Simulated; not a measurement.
# Second-order optical response of ZnS (Wurtzite-2H)

Aim: the second-order susceptibility of ZnS (Wurtzite-2H), which has no centre of inversion. The cell comes from an older database entry, whose edges can differ from later determinations, mostly by under a per cent.

Calculated with an electronic-structure code; DFT, PBE, plane-wave PAW, default files, scalar-relativistic, independent-particle optical response without local fields.

The database entry behind the starting cell differs from later determinations by our own check (about 0.4 % short), so it need not match the best structure at ambient conditions.

### 1. Starting point

The structure is hexagonal, space group P6_3mc (No. 186). Conventional cell: a = 3.811 Å, b = 3.811 Å, c = 6.234 Å, α = 90.00°, β = 90.00°, γ = 120.00°. Zn has 4 S at 2.31 to 2.40 Å nearest. Nearest to S lie 4 Zn at 2.31 to 2.40 Å. Farther neighbours and most contacts between anions are not listed.

### 2. Ground state and bands

The self-consistent density comes first; it also tells whether there is a gap, which decides the occupations and the need for a Drude term.

This step: DFT, PBE, plane-wave PAW, default files, scalar-relativistic, ground state.

input.yaml

```yaml
crystal:
  lattice:
    - [3.811, 0.0, 0.0]
    - [-1.9055, 3.3004228138, 0.0]
    - [0.0, 0.0, 6.234]
  atoms:
    - { symbol: Zn, position: [0.6666666667, 0.3333333333, 0.5] }
    - { symbol: Zn, position: [0.3333333333, 0.6666666667, 0.0] }
    - { symbol: S, position: [0.6666666667, 0.3333333333, 0.885] }
    - { symbol: S, position: [0.3333333333, 0.6666666667, 0.385] }
kpoints:
  mp_grid: { grid: [7, 7, 4] }
  band_path:
    path:
      - [[0.0, 0.0, 0.0], [0.5, 0.0, 0.0], [0.33333333, 0.33333333, 0.0], [0.0, 0.0, 0.0], [0.0, 0.0, 0.5], [0.5, 0.0, 0.5], [0.33333333, 0.33333333, 0.5], [0.0, 0.0, 0.5]]
      - [[0.5, 0.0, 0.5], [0.5, 0.0, 0.0]]
      - [[0.33333333, 0.33333333, 0.0], [0.33333333, 0.33333333, 0.5]]
    npoints: 6
scf:
  occupations: { method: fermi_dirac, width: 0.05 }
  n_extra_bands: 8
hamiltonian:
  xc: pbe
  pseudopotentials: { kind: paw }
output:
  forces: true
  stress: true
  populations: true
  write_bands: true
  write_density: true
  write_potential: true
  elf: true
  volumetric_format: npy
```

Started as:

```bash
> dft run input.yaml --threads 4 --pin off --max-ram 8192MiB --backend cpu --events-out ev --progress --plain --runs-dir out
```

Numbers of over 12 decimals in the logs are rounded to 6 here.

The log of the run:

```text
[...]
Crystal: 4 atoms, lattice volume = 78.411 Å³
Basis set: ecut = 420 eV, 1521 PW (Γ), exchange–correlation on 54×54×90 points (8 copies of the dense FFT grid, shifted against one another)
Bands: 26, of which v1, the nominal top of the filled ones, is band 18 counted from 1 (17 counted from 0)
[...]
Space group: P63mc (ITA 186), of the structure as read, at distance tolerance 4.3e-5 Å
k-points: 24 of 196 (time reversal used)
[...]
preconditioner: auto → Resta (q_TF=auto, 2.396 Å⁻¹)  ε∞=5.2  [insulator: Δε(μ)=2.243 eV  Ē_g=12.232 eV  σ=0.050 eV  W_gap=1.00  n_scr=22 (ndim 8)  ℏωp=25.2 eV  f_vac=0.040  D(μ)=0.00/eV (n_scr^D=0)  ε∞_Penn≈5.2]
[...]
SCF 1 converged in 6 iterations: F = -8445.419711 eV  dr2 = 8.38e-8
[...]
SCF converged after 6 iterations
Free energy (F): -8445.419711 eV
[...]
Fermi energy:    7.018779 eV
[...]
```

Wall time 3.7 s (4 threads of Arm Neoverse V1, shared host); peak memory 0.37 GiB; 12 s of CPU time.

This step gave:

```
free energy                  : -8445.4197 eV
Fermi energy                 : 7.019 eV
gap by band count            : 2.248 eV
electrons                    : 36
symmetry operations          : 12
pressure                     : 2.334 GPa
gap on the k-mesh            : 2.248 eV
volume                       : 78.41 Å³
gap on the path              : 2.248 eV
least direct gap on the path : 2.248 eV
```

There is a gap, 2.25 eV on the path. The cell is left with a pressure of 2.3 GPa and forces up to 0.32 eV/Å, as it stands unrelaxed at this level.

### 3. Spectrum

The spectrum is a sum over vertical transitions between filled and empty bands at the fixed density, so many empty bands are needed.

This step: DFT, PBE, plane-wave PAW, default files, scalar-relativistic, independent-particle optical response without local fields.

input.yaml, the sections that differ from step 2:

```yaml
kpoints:
  mp_grid: { grid: [7, 7, 4] }
scf:
  occupations: { method: fixed }
output:
  optics:
    e_range: [0, 20]
    de: 0.05
    sigma: 0.1
    nscf_kmesh: { grid: [9, 9, 4] }
    bands: { spectra_wanted_up_to: 20 }
# crystal, hamiltonian: as in step 2
```

The log of the run:

```text
[...]
Crystal: 4 atoms, lattice volume = 78.411 Å³
Basis set: ecut = 420 eV, 1521 PW (Γ)
Bands: 22, of which v1, the nominal top of the filled ones, is band 18 counted from 1 (17 counted from 0)
Symmetry: 12 space group operations
[...]
k-points: 24 of 196 (time reversal used)
[...]
SCF iter   1: F=—  HF=-8445.419443 eV  |F-HF|=—  |Δ(HF+E_count)|=         —  Δρ=4.95e-4  dr2=1.60e-4  ethr=1.77e-3  ⟨swp⟩=5.1  Hψ=2267  notcnv=0  defer=48
[...]
SCF iter   9: F=-8445.419758 eV  HF=-8445.419758 eV  |F-HF|=1.46e-11  |Δ(HF+E_count)|=  1.27e-10  Δρ=1.11e-7  dr2=6.88e-12  ethr=1.00e-12  ⟨swp⟩=2.3  Hψ=2154  notcnv=0
SCF 1 converged in 9 iterations: F = -8445.419758 eV  dr2 = 6.88e-12
[...]
NSCF: frozen V_eff on 36 k-points
[...]
output.optics: what the bands over the 58 summed would add to eps1, eps2 and the energy-loss function is held between a lower and an upper bound (8 Lanczos steps). eps1, eps2 and their loss function (loss_summed_bands) are given on every row as the summed bands alone make them. Along an axis, on a row where the two bounds hold the loss function to about 1 % of the greater of itself and 0.5 % of |1/eps|, its cell (loss_completed) is given, with the completed eps1 and eps2 that it is formed of (a cell that is left empty reads nan in the table and null in the record). The two bounds hold it so along every axis on all 401 rows up to 20.000 eV. [rest of the remark cut]
SCF converged after 9 iterations
Free energy (F): -8445.419758 eV
[...]
Internal energy: -8445.419758 eV  (E = F + TS)
E sigma→0 (E₀):  -8445.419758 eV
Fermi energy:    5.866352 eV
[...]
--- Band table (eV; the first three rows and the last of 24) ---
  k-point 0: bands = [... 14 lower, 5.0091, 5.8555, 5.8555, 5.8664, 8.1138, 8.8582, 12.1425, 12.1425]
  k-point 1: bands = [... 14 lower, 5.1245, 5.1245, 5.7220, 5.7220, 8.9907, 9.0230, 12.1082, 12.2298]
  k-point 2: bands = [... 14 lower, 5.4142, 5.4142, 5.4142, 5.4142, 9.3741, 9.3741, 12.5692, 12.5692]
  k-point 23: bands = [... 14 lower, 2.9511, 2.9511, 4.5752, 4.5752, 10.3724, 10.3724, 12.3300, 12.3300]
```

Wall time 79 s (4 threads); peak memory 0.92 GiB.

The column dr2 measures how far the density is from self-consistency, as an energy; F and HF (Harris–Foulkes) agree once it is small.

Read-outs, printed or worked out from the files:

```
electronic dielectric constant ε∞, mean over x, y and z (by symmetry where fewer were run)                                                          : 6.247
absorption onset, first axis (α over 10⁴ cm⁻¹, or the direct gap if that lies higher)                                                               : 2.294 eV
main peak of Im epsilon, first axis                                                                                                                 : 6.95 eV
photocurrent from vertical transitions in a film 500 nm thick on a perfect mirror (two passes), AM1.5G, no front reflection, all carriers collected : 8.875 mA/cm²
least direct gap on the mesh                                                                                                                        : 2.247 eV
bands summed                                                                                                                                        : 58
spectra valid up to                                                                                                                                 : 30.74 eV
program's estimate of the k-sum error in Im epsilon                                                                                                 : 0.06 %
electrons in the f-sum                                                                                                                              : 17.67
```

The Im ε has structure finer than the step of the table below, so its rows give means over 1 eV, whole bins alone (the curve runs from 0 to 20 eV). Peaks (eV: height): E ∥ x or y 5.4: 12.2, 5.8: 12.3, 7.0: 12.8; E ∥ z 5.2: 11.8, 6.7: 12.9.

The Im ε by photon energy; means over each step:

```csv
photon energy (eV),E ∥ x or y,E ∥ z
1,0,0
2,0.110,0.136
3,0.969,1.17
4,2.89,2.27
5,8.24,10.5
6,9.85,8.21
7,10.3,10.2
8,6.41,6.01
9,4.16,3.92
10,3.23,3.24
11,2.02,2.06
12,1.41,1.43
13,1.06,1.04
14,0.769,0.866
15,0.644,0.720
16,0.471,0.492
17,0.450,0.423
18,0.393,0.351
19,0.410,0.434
```

### 4. Second-order susceptibility

The static χ(2) follows from first-order wave functions by the 2n+1 theorem, local fields included.

This step: DFT, PBE, plane-wave PAW, default files, scalar-relativistic, static second-order response by perturbation theory.

Edit input.yaml of step 3 so:

```diff
@@ -17,8 +17,3 @@
   pseudopotentials: { kind: paw }
-output:
-  optics:
-    e_range: [0, 20]
-    de: 0.05
-    sigma: 0.1
-    nscf_kmesh: { grid: [9, 9, 4] }
-    bands: { spectra_wanted_up_to: 20 }
+dielectric:
+  raman: true
```

The log of the run:

```text
[...]
Crystal: 4 atoms, lattice volume = 78.411 Å³
Basis set: ecut = 420 eV, 1521 PW (Γ), exchange–correlation on 54×54×96 points (8 copies of the dense FFT grid, shifted against one another)
Bands: 22, of which v1, the nominal top of the filled ones, is band 18 counted from 1 (17 counted from 0)
[...]
k-points: 60 of 196 (irreducible under 2 space group operations, time reversal used)
[...]
SCF 1 converged in 9 iterations: F = -8445.419711 eV  dr2 = 1.65e-11
[...]
DFPT response loops at Γ: preconditioner auto → Resta (q_TF=auto, 2.396 Å⁻¹)  ε∞=5.2 (no band partly filled); β = 1.00, the filter's whole step (`scf.mixing.beta` (0.50) is not read by the response loops at its default; to damp them type it under 1.00, their step now; it binds the ground state too); Broyden in place of MSR1
[...]
Bands: 19, of which v1, the nominal top of the filled ones, is band 18 counted from 1 (17 counted from 0)
k-points: 90
[...]
SCF 1 converged in 7 iterations: F = -8445.416386 eV  dr2 = 2.12e-11
[...]
SCF converged after 9 iterations
Free energy (F): -8445.419711 eV
[...]
Fermi energy:    5.866356 eV
[...]
ε∞ (high-frequency dielectric tensor):
[...]
solved inside a basis spanned on kpoints, on 10×10×6 k-points transformed towards the longest dipole: ε∞ is read to err by 1.9e-2, Z* by 1.7e-2 e (field_mesh: kpoints solves on kpoints); Z* is corrected for what the basis lacks
[...]
```

Wall time 5.6 min (4 threads); peak memory 1.7 GiB.

This step gave:

| Property | Result |
| --- | --- |
| largest chi(2) component at low energy | 31.23 pm/V |

Static second-order susceptibility; symmetry ties some of these components together. Chi2, by row:

```csv
component,χ(2) (pm/V),d (pm/V)
xxz,-11.5,-5.75
yyz,-11.5,-5.75
zzz,31.23,15.62
```

### 5. What came out

```yaml
gap_on_the_path: 2.25 eV
least_direct_gap_on_the_path: 2.25 eV
electronic_dielectric_constant_eps_infinity_mean_over_x_y_and_z_by_symmetry_where_fewer_were_run_independent_particles: 6.25
absorption_onset_first_axis_alpha_over_1e4_cm_minus1_or_the_direct_gap_if_that_lies_higher: 2.29 eV
main_peak_of_im_epsilon_first_axis: 6.95 eV
photocurrent_from_vertical_transitions_in_a_film_500_nm_thick_on_a_perfect_mirror_two_passes_am1p5g_no_front_reflection_all_carriers_collected: 8.88 mA/cm²
largest_chi_2_component_at_low_energy_second_order_susceptibility: 31.2 pm/V
```

**Reading.** The largest component at low energy is 31.2 pm/V. In the base spectrum excitons and phonon-assisted transitions are missing, and so are local fields; PBE gaps are as a rule too small, which pulls the onset down and ε∞ up. In the base run ε includes the program's bounded estimate of what the bands above those summed add.

[Logs are printed without paths, hosts, clocks, repeated set-up lines and the standing remarks that a program may print on its own settings, such as how far it seeks lower states.]

[Hosts, paths, dates, database ids (printed as entryN), source tags and the programs' standing remarks are cut or masked in the printed files.]
